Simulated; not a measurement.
# Calculated records

```
! title: Monolayer T-GeI2, strain +1 %: surface electronic structure
! method: DFT, PBEsol, plane-wave PAW, scalar-relativistic; PAW set soft_1
! program: unnamed code
! settings of one run: cutoff 420 eV, 6×6×1 k-mesh, Fermi-Dirac occupations, smearing width 0.02 eV, photon energies (21.2, 150, 1486.7, 8047.8) eV, gaussian fwhm 0.2 eV, lorentzian fwhm at zero 0.1 eV, sample temperature 77 K, light unpolarised, analyser angle 90 deg from the beam (unpolarised) or the polarisation (linear), emission gaussian fwhm 0.8 eV, DOS method Gaussian, spectral half width 0.15 eV, supercell matrix ([1, 0, 0], [0, 1, 0], [0, 0, 1]), primitive lattice ([4.1713, 0.0, 0.0], [-2.08565, 3.612452, 0.0], [0.0, 0.0, 18.395]) Å, paw, PAW set soft 1
! cost: 2 runs, 9.3 s in all on 4 threads of Arm Neoverse V1, shared host (the runs of this entry)
! notes: The program’s warnings: xc potential rough in thin density. At 1486.7 eV the valence spectrum has its highest listed peaks within 13 eV at 1.6 eV (I 5p), 2.7 eV (I 5p), 3.1 eV (I 5p), 7.6 eV (Ge 4s) and 12.0 eV (I 5s), and the deeper Ge 3d line at 24.2 eV is higher still (without the spin–orbit splitting that a measurement shows). Spin–orbit coupling is left out, which matters for the heavy atoms here. The affinity uses the Kohn–Sham gap, which is too small, so the true affinity is lower and the true ionisation potential usually higher.
! ionisation potential: 5.70 eV
! electron affinity (Kohn–Sham): 3.68 eV
CELL_PARAMETERS angstrom
4.17130 0.00000 0.00000
-2.08565 3.61245 0.00000
0.00000 0.00000 18.39500
ATOMIC_POSITIONS crystal
I 0.33333 0.66667 0.59418
Ge 0.00000 0.00000 0.50000
I 0.66667 0.33333 0.40582
```

[Logs are printed without paths, hosts, clocks, repeated set-up lines and the standing remarks that a program may print on its own settings, such as how far it seeks lower states.]

[Hosts, paths, dates, database ids (printed as entryN), source tags and the programs' standing remarks are cut or masked in the printed files.]

[Maps of the electrostatic potential energy from the program leave out the sawtooth potential of an applied field or a dipole correction, so their vacuum need not be flat; work functions include it.]
